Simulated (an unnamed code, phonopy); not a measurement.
# TePb: zero-point energy against volume, fitted and tested on a withheld row

System: TePb, 1 Te and 1 Pb in the cell, space group Fm-3m. From the study “TePb (Fm-3m): phonons against volume”.

Method: DFT LDA, scalar-relativistic, plane waves, PAW (unnamed code). Settings shared by all rows: cutoff 420 eV. The log warns that the k-mesh is coarse for the response calculation and asks for a check on a denser one.

The table, with one value held back:

```csv
volume (Å³/atom),zero-point energy (meV/atom)
31.485,14.179
31.972,13.754
32.459,13.332
32.945,?
33.432,12.493
34.081,11.934
```

What zero-point energy should the row at volume = 32.945 Å³/atom hold? Fit a suitable law to the other rows.

**Law.** The zero-point energy is half the sum of ħω, so with a mean Grüneisen parameter its logarithm is a straight line in u = ln(V/32.945). In symbols, ln E_zp = c0 + c1 u, with zero-point energy in meV/atom.

**Fit.** Least squares on 5 rows: the means are -0.0083188 for u and 2.57358 for ln E_zp; the sums about the means are Sxx = 0.00419284 and Sxy = -0.00912588. So c1 = Sxy/Sxx = -2.17654 and c0 = 2.57358 − c1 × (-0.0083188) = 2.55547.

```csv
volume (Å³/atom),u,ln E_zp,computed,fit,computed − fit
31.485,-0.045328,2.6518,14.179,14.2126,-0.0336
31.972,-0.029979,2.6213,13.754,13.7456,0.0084
32.459,-0.014862,2.5902,13.332,13.3007,0.0313
33.432,0.014674,2.5252,12.493,12.4726,0.0204
34.081,0.033901,2.4794,11.934,11.9614,-0.0274
```

The slope gives a mean γ = −c1 = 2.18, weighted by frequency.

**Prediction.** At volume = 32.945 Å³/atom, u = 0, the fit gives ln E_zp = 2.5555, so the law predicts 12.8774 meV/atom. The computed value is 12.912 meV/atom, 0.0346 above the prediction (0.3 % of it). The row lies between fitted rows, so this is an interpolation.

Wall times in the study that this comes from, which may hold more runs than are used here (unnamed code, LDA, TePb, 2 atoms, cutoff 420 eV), all on 4 threads of Arm Neoverse V2, shared host:

| run | k-mesh | q-mesh | runs | wall time |
| --- | --- | --- | --- | --- |
| SCF | 6×6×6 | – | 1 | 0.93 s |
| cell relaxation | 8×8×8 | – | 1 | 2.3 s |
| cell relaxation | 10×10×10 | – | 1 | 2.7 s |
| cell relaxation | 12×12×12 | – | 1 | 4.7 s |
| DFPT phonons | 12×12×12 | 4×4×4 | 6 | 6.6 to 8.1 min each |
| SCF | 12×12×12 | – | 5 | 1.1 to 1.3 s each |

[Logs are printed without paths, hosts, clocks, repeated set-up lines and the standing remarks that a program may print on its own settings, such as how far it seeks lower states.]

[Hosts, paths, dates, database ids (printed as entryN), source tags and the programs' standing remarks are cut or masked in the printed files.]

[A step with changed settings may run another functional than the one named; its input shows which.]
